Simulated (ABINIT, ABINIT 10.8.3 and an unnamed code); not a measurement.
**GaN (P6_3mc): one GW calculation in two programs**

Aim: repeat a many-body step on GaN (P6_3mc) in a second program.

Calculated with ABINIT 10.8.3 and the unnamed code; PBE and many-body steps on it, plane waves.

The database entry behind the starting cell differs from later determinations by our own check (about 0.3 % short, ideal inner coordinate), so it need not match the best structure at ambient conditions.

## (1) The structure

It takes space group P6_3mc (No. 186, hexagonal). The conventional cell has a = 3.180 Å, b = 3.180 Å, c = 5.166 Å, α = 90.00°, β = 90.00°, γ = 120.00°. Nearest to Ga lie 4 N at 1.94 to 1.95 Å. Nearest to N lie 4 Ga at 1.94 to 1.95 Å. Farther neighbours and most contacts between anions are not listed.

The cell and positions come from the Crystallography Open Database and are kept as given unless a step says otherwise.

## (2) Empty states on the mesh, 6×6×4 mesh, 324 bands

This step: ABINIT 10.8.3; DFT, PBE, plane waves, norm-conserving pseudopotentials.

The sums over transitions need many empty states on a uniform mesh; this step solves for them.

The input, run.abi:

```
acell 3*1.0 Angstrom
rprim 
  3.179999999980 0.000000000005 0.000000000000
  -1.589999999994 2.753960784015 0.000000000000
  0.000000000000 0.000000000000 5.166000000000
ntypat 2
znucl 31 7
natom 4
typat 1 1 2 2
xred 
  0.333333333333 0.666666666667 0.000000000000
  0.666666666667 0.333333333333 0.500000000000
  0.333333333333 0.666666666667 0.375000000000
  0.666666666667 0.333333333333 0.875000000000
pp_dirpath "pseudos"
pseudos "Ga.upf, N.upf"
ecut 45
ngkpt 6 6 4
nshiftk 1
shiftk 0 0 0
kptopt 1
chksymbreak 0
irdden 1
istwfk *1
nband 324
prtvol 0
optdriver 6
gwr_task "HDIAGO"
paral_kgb 0
occopt 1
indata_prefix "in"
outdata_prefix "out"
tmpdata_prefix "tmp"
```

Launch:

```
$ OMP_NUM_THREADS=1 mpirun -n 4 abinit run.abi > log
```

Output:

```text
.Version 10.8.3 of ABINIT. v10.8.2 released Aug 2026.

 Symmetries : space group P6_3 m c (#186); Bravais hP (primitive hexag.)
[... echo of the input left out ...]
== DATASET  1 ==================================================================
-   mpi_nproc: 4, omp_nthreads: 1 (-1 if OMP is not activated)

--- !DatasetInfo
iteration_state: {dtset: 1, }
dimensions: {natom: 4, nkpt: 21, mband: 324, nsppol: 1, nspinor: 1, nspden: 1, mpw: 4428, }
cutoff_energies: {ecut:  45.0, pawecutdg:  -1.0, }
[...]
Direct band gap semiconductor
 Fundamental gap:     1.995 (eV)
   VBM:     7.035 (eV) at k: [ 0.0000E+00,  0.0000E+00,  0.0000E+00]
   CBM:     9.029 (eV) at k: [ 0.0000E+00,  0.0000E+00,  0.0000E+00]
 Direct gap:         1.995 (eV) at k: [ 0.0000E+00,  0.0000E+00,  0.0000E+00]

== END DATASET(S) ==============================================================
================================================================================

 -outvars: echo values of variables after computation  --------
           etotal      0.0000000000E+00
            nband         324
             nkpt          21
          spgroup         186
 [... the other variables as echoed above ...]

 Calculation completed.
```

Run time: 7.1 min. Hardware: 4 MPI ranks of Intel Xeon Platinum 8259CL at 2.50GHz (Skylake/Cascade Lake), shared host; peak memory 4.5 GiB.

This step gave:

```
gap                                                           : 1.995 eV
k of the valence top                                          : 0, 0, 0
k of the conduction bottom                                    : 0, 0, 0
least direct gap                                              : 1.995 eV
k points computed                                             : 21
lowest point of the top converged band, above the valence top : 184.4870 eV
```

On this mesh the gap is 1.995 eV.

The density comes from a self-consistent run that is not shown.

## (3) Screening, 6×6×4 mesh, 144 bands, screening to 176.9 eV

The RPA dielectric matrix is built and inverted for each q.

This step: RPA screening on PBE, plane waves, norm-conserving pseudopotentials.

Changes to run.abi since step 2:

```diff
@@ -22,10 +22,11 @@
 chksymbreak 0
-irdden 1
 istwfk *1
-nband 324
-prtvol 0
-optdriver 6
-gwr_task "HDIAGO"
-paral_kgb 0
 occopt 1
+irdwfk 1
+optdriver 3
+nband 144
+ecuteps 6.5
+inclvkb 2
+awtr 1
+symchi 1
 indata_prefix "in"
```

Output:

```text
.Version 10.8.3 of ABINIT. v10.8.2 released Aug 2026.

 Symmetries : space group P6_3 m c (#186); Bravais hP (primitive hexag.)
[... echo of the input left out ...]
== DATASET  1 ==================================================================
-   mpi_nproc: 4, omp_nthreads: 1 (-1 if OMP is not activated)

--- !DatasetInfo
iteration_state: {dtset: 1, }
dimensions: {natom: 4, nkpt: 21, mband: 144, nsppol: 1, nspinor: 1, nspden: 1, mpw: 4428, }
cutoff_energies: {ecut:  45.0, pawecutdg:  -1.0, }
electrons: {nelect:   5.20000000E+01, charge:   0.00000000E+00, occopt:   1.00000000E+00, tsmear:   1.00000000E-02, }

 SCREENING: Calculation of the susceptibility and dielectric matrices

 Based on a program developped by R.W. Godby, V. Olevano, G. Onida, and L. Reining.
 Incorporated in ABINIT by V. Olevano, G.-M. Rignanese, and M. Torrent.
.Using double precision arithmetic ; gwpc =  8

[... cell and pseudopotentials left out ...]
--------------------------------------------------------------------------------

 ==== K-mesh for the wavefunctions ====
 Number of points in the irreducible wedge :    21
[... list of points left out ...]
 Together with 12 symmetry operations and time-reversal symmetry
 yields   144 points in the full Brillouin Zone.

 ==== Q-mesh for the screening function ====
 Number of points in the irreducible wedge :    21
[... list of points left out ...]
 Together with 12 symmetry operations and time-reversal symmetry
 yields   144 points in the full Brillouin Zone.

 setmesh: FFT mesh size selected  =    27x   27x   48
          total number of points  =        34992

 vcoul_init : cutoff-mode = AUXILIARY_FUNCTION
 q-points for optical limit:   1
     1)      0.000010    0.000020    0.000030

- screening: taking advantage of time-reversal symmetry
- Maximum band index for partially occupied states nbvw = 26
- Remaining bands to be divided among processors   nbcw = 118
- Number of bands treated by each node ~29

 Number of electrons calculated from density =   52.0000; Expected =   52.0000
 average of density, n =  0.170321
 r_s =    1.1191
 omega_plasma =   39.8097 [eV]

 calculating chi0 at frequencies [eV] :
  1    0.000000E+00    0.000000E+00
  2    0.000000E+00    3.980974E+01

--------------------------------------------------------------------------------
  q-point number  1        q = ( 0.000000, 0.000000, 0.000000) [r.l.u.]
--------------------------------------------------------------------------------
[... chi0 elements left out ...]
 For q-point:  0.000010 0.000020 0.000030
  dielectric constant =   5.7746
  dielectric constant without local fields =   6.2055

  Average fulfillment of the sum rule on Im[epsilon] for q-point    1 :     45.54  [%]
[... wings left out ...]
  q-point number  2        q = ( 0.166667, 0.000000, 0.000000) [r.l.u.]
--------------------------------------------------------------------------------
[... chi0 elements left out ...]
  Average fulfillment of the sum rule on Im[epsilon] for q-point    2 :     53.17  [%]

 [... 19 further q-points ...]
```

Elapsed: 24 min, on 4 MPI ranks; peak memory 3.2 GiB; 1.6 h of CPU time.

Numbers from this step:

| Quantity | Value |
| --- | --- |
| ε∞ with local fields, on this mesh, along the program's q direction | 5.775 |
| the same without local fields | 6.205 |
| plasma frequency | 39.81 eV |
| plane waves in the screening matrix | 245 |

Local fields lower ε∞ by 7 %.

## (4) ABINIT, norm-conserving, Godby-Needs plasmon pole

The self-energy is evaluated for the states that the input lists, and the levels follow from it, in one-shot runs by the linearised quasiparticle equation.

This step: G0W0 on PBE, plane waves, norm-conserving pseudopotentials.

Changes to run.abi since step 3:

```diff
@@ -25,8 +25,15 @@
 irdwfk 1
-optdriver 3
+optdriver 4
 nband 144
+gwcalctyp 0
+ecutsigx 45
+symsigma 1
+nkptgw 1
+kptgw 
+  0.0000000000 0.0000000000 0.0000000000
+bdgw 
+  25 28
 ecuteps 6.5
-inclvkb 2
-awtr 1
-symchi 1
+irdscr 1
+ppmodel 1
 indata_prefix "in"
```

Output:

```text
.Version 10.8.3 of ABINIT. v10.8.2 released Aug 2026.

 Symmetries : space group P6_3 m c (#186); Bravais hP (primitive hexag.)
[... echo of the input left out ...]
== DATASET  1 ==================================================================
-   mpi_nproc: 4, omp_nthreads: 1 (-1 if OMP is not activated)

--- !DatasetInfo
iteration_state: {dtset: 1, }
dimensions: {natom: 4, nkpt: 21, mband: 144, nsppol: 1, nspinor: 1, nspden: 1, mpw: 4428, }
cutoff_energies: {ecut:  45.0, pawecutdg:  -1.0, }
electrons: {nelect:   5.20000000E+01, charge:   0.00000000E+00, occopt:   1.00000000E+00, tsmear:   1.00000000E-02, }

 SIGMA: Calculation of the GW corrections

 Based on a program developped by R.W. Godby, V. Olevano, G. Onida, and L. Reining.
 Incorporated in ABINIT by V. Olevano, G.-M. Rignanese, and M. Torrent.
.Using double precision arithmetic ; gwpc =  8

[... cell and pseudopotentials left out ...]
--------------------------------------------------------------------------------

 ==== K-mesh for the wavefunctions ====
 Number of points in the irreducible wedge :    21
[... list of points left out ...]
 Together with 12 symmetry operations and time-reversal symmetry
 yields   144 points in the full Brillouin Zone.

 ==== Q-mesh for screening function ====
 Number of points in the irreducible wedge :    21
[... list of points left out ...]
 Together with 12 symmetry operations and time-reversal symmetry
 yields   144 points in the full Brillouin Zone.

 vcoul_init : cutoff-mode = AUXILIARY_FUNCTION
 q-points for optical limit:   1
     1)      0.000010    0.000020    0.000030
 setmesh: FFT mesh size selected  =    32x   32x   60
          total number of points  =        61440

 Number of electrons calculated from density =   52.0000; Expected =   52.0000
 average of density, n =  0.170321
 r_s =    1.1191
 omega_plasma =   39.8097 [eV]

 === KS Band Gaps ===
  >>>> For spin  1
   Minimum direct gap =   1.9947 [eV], located at k-point      :   0.0000  0.0000  0.0000
   Fundamental gap    =   1.9947 [eV], Top of valence bands at :   0.0000  0.0000  0.0000
                                       Bottom of conduction at :   0.0000  0.0000  0.0000
 SIGMA fundamental parameters:
 PLASMON POLE MODEL  1
 number of plane-waves for SigmaX                 4367
 number of plane-waves for SigmaC and W            245
 number of plane-waves for wavefunctions          4367
 number of bands                                   144
 number of independent spin polarizations            1
 number of spinorial components                      1
 number of k-points in IBZ                          21
 number of q-points in IBZ                          21
 number of symmetry operations                      12
 number of k-points in BZ                          144
 number of q-points in BZ                          144
 number of frequencies for dSigma/dE                 9
 frequency step for dSigma/dE [eV]                0.25
 number of omega for Sigma on real axis              0
 max omega for Sigma on real axis  [eV]           0.00
 zcut for avoiding poles [eV]                     0.10

 EPSILON^-1 parameters (SCR file):
 dimension of the eps^-1 matrix on file            245
 dimension of the eps^-1 matrix used               245
 number of plane-waves for wavefunctions          4367
 number of bands                                   144
 number of q-points in IBZ                          21
 number of frequencies                               2
 number of real frequencies                          1
 number of imag frequencies                          1

 matrix elements of self-energy operator (all in [eV])

 Perturbative Calculation

--- !SelfEnergy_ee
iteration_state: {dtset: 1, }
kpoint     : [   0.000,    0.000,    0.000, ]
spin       : 1
KS_gap     :    1.995
QP_gap     :    2.868
Delta_QP_KS:    0.874
data: !SigmaeeData |
     Band     E0 <VxcDFT>   SigX SigC(E0)      Z dSigC/dE  Sig(E)    E-E0       E
       25   7.035 -19.131 -22.605   2.985   0.800  -0.251 -19.521  -0.390   6.644
       26   7.035 -19.131 -22.605   2.985   0.800  -0.251 -19.521  -0.390   6.644
       27   9.029 -14.219 -10.131  -3.502   0.826  -0.211 -13.736   0.483   9.512
       28  11.364 -14.010  -9.023  -4.230   0.836  -0.196 -13.377   0.633  11.997

== END DATASET(S) ==============================================================
================================================================================

 -outvars: echo values of variables after computation  --------
           etotal      0.0000000000E+00
            nband         144
             nkpt          21
          spgroup         186
 [... the other variables as echoed above ...]

 Calculation completed.
```

Elapsed: 18 s, on 4 MPI ranks; peak memory 2.5 GiB.

Numbers from this step:

- G0W0 gap on the points computed: 2.868 eV
- starting gap on the mesh: 1.995 eV
- k of the valence top: 0, 0, 0
- k of the conduction bottom: 0, 0, 0
- Z at the valence top: 0.8
- Z at the conduction bottom: 0.826
- least direct G0W0 gap on the computed points: 2.868 eV

The gap on the mesh goes from 1.99 eV to 2.87 eV, a correction of +0.87 eV.

[end of part 1 of 2]

[Paths, hosts, dates, memory and timing lines, banners, echoed tables and standing remarks are left out of the program output.]

[Logs are printed without paths, hosts, clocks, repeated set-up lines and the standing remarks that a program may print on its own settings, such as how far it seeks lower states.]

[Runs of the session that timed out or met a known fault of the program may be left out.]

[Hosts, paths, dates, database ids (printed as entryN), source tags and the programs' standing remarks are cut or masked in the printed files.]

[G0W0 gaps are taken among the corrected bands and points alone; a level outside them can change the order at an edge.]

[Where the unnamed code stands beside ABINIT at settings called matched, ABINIT's density can come from a denser mesh and the files from another edition; pairs whose starting gaps differed by over 0.03 eV were left out, so agreement reads better than it is.]
